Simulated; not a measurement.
**The substitutional impurity Sc_Hf in HfO2 (P2_1/c) at charge −1**

Wanted: the geometry of Sc_Hf at charge −1 in HfO2 (P2_1/c), and the states that it brings. We take a cell of 96 host atoms with 1 Hf taken out and 1 Sc put in.

Calculated with an electronic-structure code; plane-wave PAW DFT, r2SCAN; relaxation and single points of a defect supercell at fixed charge in a uniform background.

**1. The starting structure**

The cell holds 96 atoms: 31 Hf, 64 O and 1 Sc. Its edges and angles: a = 10.229 Å, b = 10.363 Å, c = 10.593 Å, α = 90.0°, β = 99.5°, γ = 90.0°. It derives from HfO2 (space group P2_1/c). Nearest the centre at fractional (0.638, 0.521, 0.604): Sc88 at 0.00 Å, O93 at 2.04 Å, O22 at 2.05 Å, O68 at 2.14 Å, O84 at 2.14 Å, O91 at 2.16 Å, O53 at 2.24 Å, O90 at 2.25 Å. The cell carries charge −1.

Known beforehand: the electronic dielectric constant, principal values (4.68, 5.06, 5.10), and the static one, principal values (15.30, 19.46, 21.76), computed on the host (DFPT, PBEsol, on the r2SCAN cell), and a cell off the functional's own equilibrium shifts the ionic part.

The cell's shortest repeat is 10.2 Å.

**2. Relaxing the atoms, r2SCAN**

Each atom starts 0.05 Å or so off its site in a random direction. Forces are taken at one point at (¼, ¼, ¼). The cell holds 1 electron more than the neutral one, with a uniform background that keeps it neutral on the whole.

qm1.relax/input.yaml reads:

```yaml
crystal:
  lattice:
    - [5.11472524, 0.0, 0.00439096]
    - [0.0, 5.18131434, 0.0]
    - [-0.8752188, 0.0, 5.22383757]
  atoms:
    - { symbol: Hf, position: [0.27617734, 0.45817284, 0.70826142] }
    - { symbol: Hf, position: [0.72382266, 0.95817284, 0.79173858] }
    - { symbol: Hf, position: [0.72382266, 0.54182716, 0.29173858] }
    - { symbol: Hf, position: [0.27617734, 0.04182716, 0.20826142] }
    - { symbol: O, position: [0.44799697, 0.74237157, 0.97842192] }
    - { symbol: O, position: [0.55200303, 0.24237157, 0.52157808] }
    - { symbol: O, position: [0.55200303, 0.25762843, 0.02157808] }
    - { symbol: O, position: [0.44799697, 0.75762843, 0.47842192] }
    - { symbol: O, position: [0.06994267, 0.33347536, 0.34426322] }
    - { symbol: O, position: [0.93005733, 0.83347536, 0.15573678] }
    - { symbol: O, position: [0.93005733, 0.66652464, 0.65573678] }
    - { symbol: O, position: [0.06994267, 0.16652464, 0.84426322] }
  supercell: [2, 2, 2]
  defects: [{ substitution: { at: 87, symbol: Sc } }]
total_charge: -1
basis:
  ecutwfc: 500
  xc_grid: 2
hamiltonian:
  xc: r2scan
  pseudopotentials: { kind: paw, paw: { folder: soft_1 } }
kpoints:
  mp_grid: { grid: [1, 1, 1], shift: [0.25, 0.25, 0.25] }
scf:
  occupations: { method: fixed }
  max_iter: 80
output:
  forces: true
  charged_corrections:
    epsilon: [[5.04, 0.0, 0.14], [0.0, 5.06, 0.0], [0.14, 0.0, 4.74]]
    static_epsilon: [[21.35, 0.0, 1.58], [0.0, 19.46, 0.0], [1.58, 0.0, 15.71]]
relax:
  f_tol: 0.02
  max_steps: 80
  random_displacement: { amplitude: 0.05, seed: 2803 }
checkpoint:
  write: "../qm1.relax.run"
  compress: false
  write_wavefunctions: true
  write_every: 100000
```

The run is started by

```console
> dft run input.yaml --threads 32 --pin off --max-ram 56524MiB --backend cuda --events-out ev --progress --plain --runs-dir out --max-vram 78GiB
```

Numbers of over 12 decimals in the logs are rounded to 6 here.

Output:

```text
[... repeated set-up lines and file paths are left out, and long positions are rounded to six places ...]
Engine: dft, aarch64-unknown-linux-gnu
Pseudopotentials: kind: paw
Pseudopotential: Hf, paw, valence charge 26, recommended cutoff 500 eV (meta_gga), soft_1/Hf.paw
Pseudopotential: O, paw, valence charge 6, recommended cutoff 500 eV (meta_gga), soft_1/O.paw
Pseudopotential: Sc, paw, valence charge 11, recommended cutoff 500 eV (meta_gga), soft_1/Sc.paw
Functional definition: r2SCAN
  parameter k0 = 0.174
  parameter k1 = 0.065
  parameter a1 = 4.9479
  exchange = r2scan_x(k0 = k0, k1 = k1, a1 = a1)
  correlation = r2scan_c
[...]
Crystal: 96 atoms, lattice volume = 1107.655 Å³
Basis set: ecut = 500 eV, 28081 PW (Γ), exchange–correlation on 150×160×160 points (8 copies of the dense FFT grid, shifted against one another)
Bands: 722, of which v1, the nominal top of the filled ones, is band 601 counted from 1 (600 counted from 0)
Symmetry: 1 space group operations
k-points: 1
Non-local potential: Hf, projectors of the file, l = 0: 3, l = 1: 2, l = 2: 2, l = 3: 3
Non-local potential: O, projectors of the file, l = 0: 2, l = 1: 2, l = 2: 1
Non-local potential: Sc, projectors of the file, l = 0: 3, l = 1: 2, l = 2: 3, l = 3: 1
PAW form: soft (Blöchl's): semilocal exchange-correlation on the pseudo side does not see the compensation charge
PAW frozen core: Hf, regenerated for the run's functional (the file was generated under x = pbe(κ = 0.804, μ = 0.219515), c = pbe(β = 0.066725))
PAW frozen core: O, regenerated for the run's functional (the file was generated under x = pbe(κ = 0.804, μ = 0.219515), c = pbe(β = 0.066725))
PAW frozen core: Sc, regenerated for the run's functional (the file was generated under x = pbe(κ = 0.804, μ = 0.219515), c = pbe(β = 0.066725))
PAW one-centre angular grid: Hf, 974 points (default); XC on 224 Gauss nodes
PAW one-centre angular grid: O, 302 points (default); XC on 160 Gauss nodes
PAW one-centre angular grid: Sc, 590 points (default); XC on 224 Gauss nodes
Initial density: superposition of atomic densities (chi_scale 0.1, normalization cell, long waves kept (reshape's long-wave potential 0.30 eV rms))
Initial wavefunctions: pseudopotential atomic-orbital guess
[...]
Functional: x = r2scan, c = r2scan; τ floored in thin density (d = 2e-4 eV/Å³)
SCF iter   1: F=—  HF=-526465.136018 eV  |F-HF|=—  |Δ(HF+E_count)|=         —  Δρ=8.60e-2  dr2=6.37e1  dr2_τ=5.25e0  ethr=3.10e-3  ⟨swp⟩=4.0  Hψ=1941  notcnv=0  defer=117
preconditioner: auto → Resta (q_TF=auto, 2.766 Å⁻¹)  ε∞=4.6  [insulator: Δε(μ)=3.362 eV  Ē_g=19.970 eV  n_scr=410 (ndim 8)  ℏωp=37.6 eV  f_vac=0.008  ε∞_Penn≈4.6]
SCF iter   2: F=—  HF=-526459.273261 eV  |F-HF|=—  |Δ(HF+E_count)|=    5.86e0  Δρ=4.36e-2  dr2=1.80e1  dr2_τ=1.23e0  ethr=3.10e-3  ⟨swp⟩=2.0  Hψ=1408  notcnv=0  defer=117
[...]
SCF iter  11: F=-526458.018654 eV  HF=-526458.018654 eV  |F-HF|=1.30e-7  |Δ(HF+E_count)|=   6.57e-7  Δρ=1.10e-5  dr2=9.96e-7  dr2_τ=1.25e-7  ethr=8.32e-10  ⟨swp⟩=4.0  Hψ=2417  notcnv=0
SCF 1 converged in 11 iterations: F = -526458.018654 eV  dr2 = 9.96e-7
  greatest PAW one-centre occupation: 0.999 electrons in one spin orbital (limit 2), on the Hf atom at site 51 (counted from 0), in its partial waves of l = 3
relax step   1: F+E_penalty+E_count = -526458.01865355 eV  Δ(F+E_penalty+E_count) = +0.000e0 eV  max|allowed force component| = 2.342e0 eV/Å  Δτ_max = 0.0000 Å  (11 SCF iters, dr2 threshold 1.00e-5 eV, accepted)
[... the SCF cycles and remarks between the steps are left out from here to the last step ...]
relax step   2: F+E_penalty+E_count = -526459.48760329 eV  Δ(F+E_penalty+E_count) = -1.469e0 eV  max|allowed force component| = 1.197e0 eV/Å  Δτ_max = 0.1241 Å  (7 SCF iters, dr2 threshold 1.00e-4 eV, accepted)
relax step   3: F+E_penalty+E_count = -526460.40166953 eV  Δ(F+E_penalty+E_count) = -9.141e-1 eV  max|allowed force component| = 4.385e-1 eV/Å  Δτ_max = 0.0662 Å  (6 SCF iters, dr2 threshold 8.96e-5 eV, accepted)
relax step   4: F+E_penalty+E_count = -526460.57182908 eV  Δ(F+E_penalty+E_count) = -1.702e-1 eV  max|allowed force component| = 1.990e-1 eV/Å  Δτ_max = 0.0387 Å  (6 SCF iters, dr2 threshold 2.58e-5 eV, accepted)
relax step   5: F+E_penalty+E_count = -526460.57700652 eV  Δ(F+E_penalty+E_count) = -5.177e-3 eV  max|allowed force component| = 2.541e-2 eV/Å  Δτ_max = 0.0192 Å  (5 SCF iters, dr2 threshold 5.31e-6 eV, accepted)
[...]
SCF 6 converged in 6 iterations: F = -526460.577333 eV  dr2 = 4.98e-8
relax step   6: F+E_penalty+E_count = -526460.57733272 eV  Δ(F+E_penalty+E_count) = -3.262e-4 eV  max|allowed force component| = 8.082e-3 eV/Å  Δτ_max = 0.0044 Å  (6 SCF iters, accepted)
[...]
SCF 7 converged in 2 iterations: F = -526460.577333 eV  dr2 = 2.02e-8
[...]
SCF converged after 2 iterations
[...]
- { symbol: Hf, position: [0.363615, 0.769776, 0.646018] }
    - { symbol: Hf, position: [0.137675, 0.520826, 0.603447] }
    - { symbol: O, position: [0.223473, 0.871320, 0.989027] }
    - { symbol: O, position: [0.275491, 0.620873, 0.760681] }
    - { symbol: O, position: [0.275050, 0.629067, 0.510366] }
    - { symbol: O, position: [0.223507, 0.878585, 0.738891] }
    - { symbol: O, position: [0.034751, 0.666842, 0.671699] }
    - { symbol: O, position: [0.463674, 0.918149, 0.577921] }
    - { symbol: O, position: [0.464407, 0.833452, 0.828528] }
    - { symbol: O, position: [0.035053, 0.583100, 0.921674] }
    - { symbol: Hf, position: [0.638215, 0.229116, 0.354595] }
    - { symbol: Hf, position: [0.859394, 0.479842, 0.397294] }
    - { symbol: Hf, position: [0.861237, 0.271863, 0.145874] }
    - { symbol: Hf, position: [0.637624, 0.021159, 0.103473] }
    - { symbol: O, position: [0.725694, 0.368298, 0.488224] }
    - { symbol: O, position: [0.775484, 0.121341, 0.260798] }
    - { symbol: O, position: [0.775647, 0.129408, 0.010521] }
    - { symbol: O, position: [0.722804, 0.379157, 0.238878] }
    - { symbol: O, position: [0.534540, 0.166926, 0.171281] }
    - { symbol: O, position: [0.964511, 0.416725, 0.077243] }
    - { symbol: O, position: [0.963968, 0.333596, 0.327474] }
    - { symbol: O, position: [0.534194, 0.083392, 0.421842] }
    - { symbol: Hf, position: [0.638496, 0.230410, 0.853260] }
    - { symbol: Hf, position: [0.860196, 0.479504, 0.893844] }
    - { symbol: Hf, position: [0.859695, 0.272583, 0.645587] }
    - { symbol: Hf, position: [0.637711, 0.020855, 0.604156] }
    - { symbol: O, position: [0.723163, 0.371633, 0.989809] }
    - { symbol: O, position: [0.775754, 0.120557, 0.760695] }
    - { symbol: O, position: [0.775482, 0.127469, 0.511077] }
    - { symbol: O, position: [0.725550, 0.377179, 0.741424] }
    - { symbol: O, position: [0.534741, 0.166921, 0.671861] }
    - { symbol: O, position: [0.965127, 0.416955, 0.578079] }
    - { symbol: O, position: [0.966274, 0.334354, 0.827336] }
    - { symbol: O, position: [0.534819, 0.082975, 0.921404] }
    - { symbol: Hf, position: [0.637370, 0.727253, 0.355508] }
    - { symbol: Hf, position: [0.860902, 0.978371, 0.396084] }
    - { symbol: Hf, position: [0.860486, 0.770931, 0.145333] }
    - { symbol: Hf, position: [0.637483, 0.521378, 0.103961] }
    - { symbol: O, position: [0.722169, 0.871250, 0.489092] }
    - { symbol: O, position: [0.774934, 0.621124, 0.259640] }
    - { symbol: O, position: [0.775190, 0.628429, 0.010788] }
    - { symbol: O, position: [0.723490, 0.879204, 0.238761] }
    - { symbol: O, position: [0.534446, 0.667747, 0.171076] }
    - { symbol: O, position: [0.964434, 0.916784, 0.077673] }
    - { symbol: O, position: [0.964276, 0.833121, 0.327231] }
    - { symbol: O, position: [0.533171, 0.583692, 0.419200] }
    - { symbol: Hf, position: [0.637378, 0.727263, 0.851539] }
    - { symbol: Hf, position: [0.861158, 0.978415, 0.895138] }
    - { symbol: Hf, position: [0.859229, 0.767940, 0.644986] }
    - { symbol: Sc, position: [0.635515, 0.519892, 0.602635] }
    - { symbol: O, position: [0.723643, 0.870998, 0.988593] }
    - { symbol: O, position: [0.778981, 0.623490, 0.762852] }
    - { symbol: O, position: [0.777687, 0.629908, 0.508057] }
    - { symbol: O, position: [0.723445, 0.879142, 0.738793] }
    - { symbol: O, position: [0.534741, 0.668821, 0.672466] }
    - { symbol: O, position: [0.964042, 0.915574, 0.577262] }
    - { symbol: O, position: [0.965234, 0.833994, 0.827484] }
    - { symbol: O, position: [0.534266, 0.582598, 0.921948] }
```

Elapsed: 11 s, on 1 × NVIDIA GB200 with 32 threads of Arm Neoverse V2, shared host; peak memory 2.6 GiB; 31 s of CPU time.

Step by step:

```tsv
step	energy less that of the first step (eV)	largest force component (eV/Å)
1	0.0000	2.3423
2	-1.4689	1.1971
3	-2.3830	0.4385
4	-2.5532	0.1990
5	-2.5584	0.0254
6	-2.5587	0.0081
```

The atoms that moved most (Å, from the sites as typed, ahead of the random displacement, the mean shift of all atoms taken out):

```tsv
atom	dx	dy	dz	length
O90	0.033	0.024	0.025	0.048
O53	0.025	-0.030	-0.007	0.040
O91	0.028	0.011	-0.025	0.039
Hf87	-0.020	-0.031	-0.006	0.037
O68	0.018	-0.017	0.027	0.036
O22	-0.028	-0.007	-0.009	0.031
Hf85	0.003	-0.019	-0.024	0.030
Hf50	-0.022	0.008	0.018	0.030
```

The largest force component ends at 0.0081 eV/Å, within the tolerance of 0.02 eV/Å. The energy fell by 2.56 eV, counted from the randomly displaced start.

Neighbours of Sc88 at the end:

```tsv
atom	distance (Å)
O22	2.060
O93	2.060
O84	2.154
O68	2.180
O91	2.213
O53	2.270
O90	2.317
Hf2	3.263
```

**3. Single point**

Defect states can disperse in a cell of this size, so the energy is taken again at a 2×2×2 shifted mesh, on the relaxed structure. This run also reports how far each state near the gap is spread.

The sampling is now a 2×2×2 shifted mesh.

qm1.point/input.yaml reads:

```yaml
crystal:
  checkpoint: "../qm1.relax.run"
  host: checkpoint
total_charge: -1
basis:
  ecutwfc: 500
  xc_grid: 2
hamiltonian:
  xc: r2scan
  pseudopotentials: { kind: paw, paw: { folder: soft_1 } }
kpoints:
  mp_grid: { grid: [2, 2, 2], shift: [0.5, 0.5, 0.5] }
scf:
  occupations: { method: fermi_dirac, width: 0.01 }
  max_iter: 80
output:
  forces: true
  eigenvalues: true
  charged_corrections:
    epsilon: [[5.04, 0.0, 0.14], [0.0, 5.06, 0.0], [0.14, 0.0, 4.74]]
    static_epsilon: [[21.35, 0.0, 1.58], [0.0, 19.46, 0.0], [1.58, 0.0, 15.71]]
    defect_position: [0.638089, 0.520914, 0.604131]
  eigenstates: { localisation: true }
  populations: true
  band_densities: [{ bands: [v1, v1] }, { bands: [c1, c1] }]
  write_density: true
  write_potential: true
  volumetric_format: npy
  elf: true
checkpoint:
  read: "../qm1.relax.run"
  write: "../qm1.point.run"
  compress: false
  write_wavefunctions: false
  write_every: 100000
```

Output:

```text
crystal.checkpoint: the structure is that of <dir>, a `relax` run, at its step 6: its result, under r2scan at a charge of -1 e; 96 atoms read, 0 with a starting moment; crystal.structure_sha256 for th [...]
[...]
Crystal: 96 atoms, lattice volume = 1107.655 Å³
Basis set: ecut = 500 eV, 28081 PW (Γ), exchange–correlation on 150×160×160 points (8 copies of the dense FFT grid, shifted against one another)
Bands: 722, of which v1, the nominal top of the filled ones, is band 601 counted from 1 (600 counted from 0)
[...]
SCF iter   2: F=—  HF=-526460.569085 eV  |F-HF|=—  |Δ(HF+E_count)|=   5.48e-3  Δρ=1.82e-5  dr2=1.97e-6  dr2_τ=1.39e-7  ethr=7.02e-10  ⟨swp⟩=2.0  Hψ=4158  notcnv=0
[...]
SCF iter   4: F=-526460.569085 eV  HF=-526460.569085 eV  |F-HF|=5.47e-9  |Δ(HF+E_count)|=   1.75e-9  Δρ=1.67e-6  dr2=2.03e-8  dr2_τ=1.71e-9  ethr=8.32e-12  ⟨swp⟩=10.2  Hψ=28263  notcnv=0
SCF 1 converged in 4 iterations: F = -526460.569085 eV  dr2 = 2.03e-8
[...]
SCF converged after 4 iterations
[...]
--- Löwdin populations: 96 sites ---
[...]
spilling = 0.002735 (of n_electrons = 1202.000000)
--- Band densities, each state counted as filled ---
[...]
```

Run time: 6.3 s. Hardware: 1 × NVIDIA GB200 with 32 threads; peak memory 3.8 GiB.

Reading the cycles: dr2 is the Hartree energy of the density residual (eV), the measure of convergence; HF is the Harris–Foulkes estimate of the energy, which meets the free energy F at convergence.

Under r2SCAN at a 2×2×2 shifted mesh the largest force component on this structure is 0.01 eV/Å.

States next to the filling edge at the first k-point, on the run's own zero (eigenstates.tsv). The participation number counts the atoms that a state is spread over, of 96; bands count from 0.

```tsv
spin	band	energy (eV)	occupation	participation	largest share on	share
both	595	11.998	2.00	41.0	O93	0.07
both	596	12.008	2.00	45.7	O93	0.05
both	597	12.091	2.00	56.6	O22	0.04
both	598	12.129	2.00	37.8	O93	0.06
both	599	12.309	2.00	25.3	O94	0.06
both	600	12.360	2.00	24.4	O93	0.08
both	601	17.206	0.00	64.4	Hf4	0.03
both	602	17.268	0.00	67.2	Sc88	0.03
both	603	17.393	0.00	68.7	Sc88	0.03
both	604	17.541	0.00	59.8	Hf4	0.03
both	605	17.564	0.00	59.6	Hf15	0.04
```

Under r2SCAN at the first k-point of a 2×2×2 shifted mesh, the highest filled state is spread over 24 of 96 atoms, and the lowest empty one, 4.85 eV above it, is spread over 64 of 96 atoms.

From the caveats of place-levels on the r2SCAN run of this state at a 2×2×2 shifted mesh, each cut to its opening words:

- charge −1: it parts from the run at its places by a charge that spreads by about 4.1 Å along one vector (1.8 Å or more is wide), by its potential at epsilon [[5.04, 0, [...]

**4. Summary of results**

```json
{
 "charge": "−1",
 "total moment": "none, the run has no spin polarisation",
 "energy gained in the first finished relaxation of this state as set up": "2.56 eV, from the randomly displaced start",
 "largest displacement from the ideal sites": "0.05 Å",
 "neighbours of Sc88": "O 2.06, O 2.06, O 2.15, O 2.18, O 2.21, O 2.27, O 2.32 Å",
 "move of Sc88 off its site": "0.02 Å",
 "highest filled state at the first k-point": "spread over 24 of 96 atoms",
 "lowest empty state at the first k-point": "4.85 eV above it, spread over 64 of 96 atoms"
}
```

In words: At charge −1 the cell relaxes by 2.56 eV from its start (a figure that depends in part on that start) in its first finished relaxation; after the last one (r2SCAN) atoms stand up to 0.05 Å from the ideal sites; at the first k-point the highest filled state is spread over 24 of 96 atoms and the lowest empty one lies 4.85 eV above it. place-levels (r2SCAN) holds charge −1 at 0 μB, and puts (0/−1) at 0.05 eV above the valence top, with a gap of 4.60 eV. The energy fell by 2.559 eV from the randomly displaced start; against the sites as typed, O90 ends farthest off, by 0.05 Å, once the mean shift is taken out. Against a neutral run at the same places, place-levels reads the difference in charge as wide (4.15 Å where it is widest against the cell, wide from 1.79 Å); the carrier so read can be that of either run. What this leaves open: r2SCAN makes the gap too small and tends to spread out bound carriers; spin–orbit coupling, which can matter with heavy atoms, is left out.

[Logs are printed without paths, hosts, clocks, repeated set-up lines and the standing remarks that a program may print on its own settings, such as how far it seeks lower states.]

[Hosts, paths, dates, database ids (printed as entryN), source tags and the programs' standing remarks are cut or masked in the printed files.]

[A defect's name tells the site on which it was built; relaxed atoms can leave that site.]

[For some hosts the program warned that the k-mesh of the response run may be too coarse for force constants and the static dielectric constant; such warnings are not shown here.]
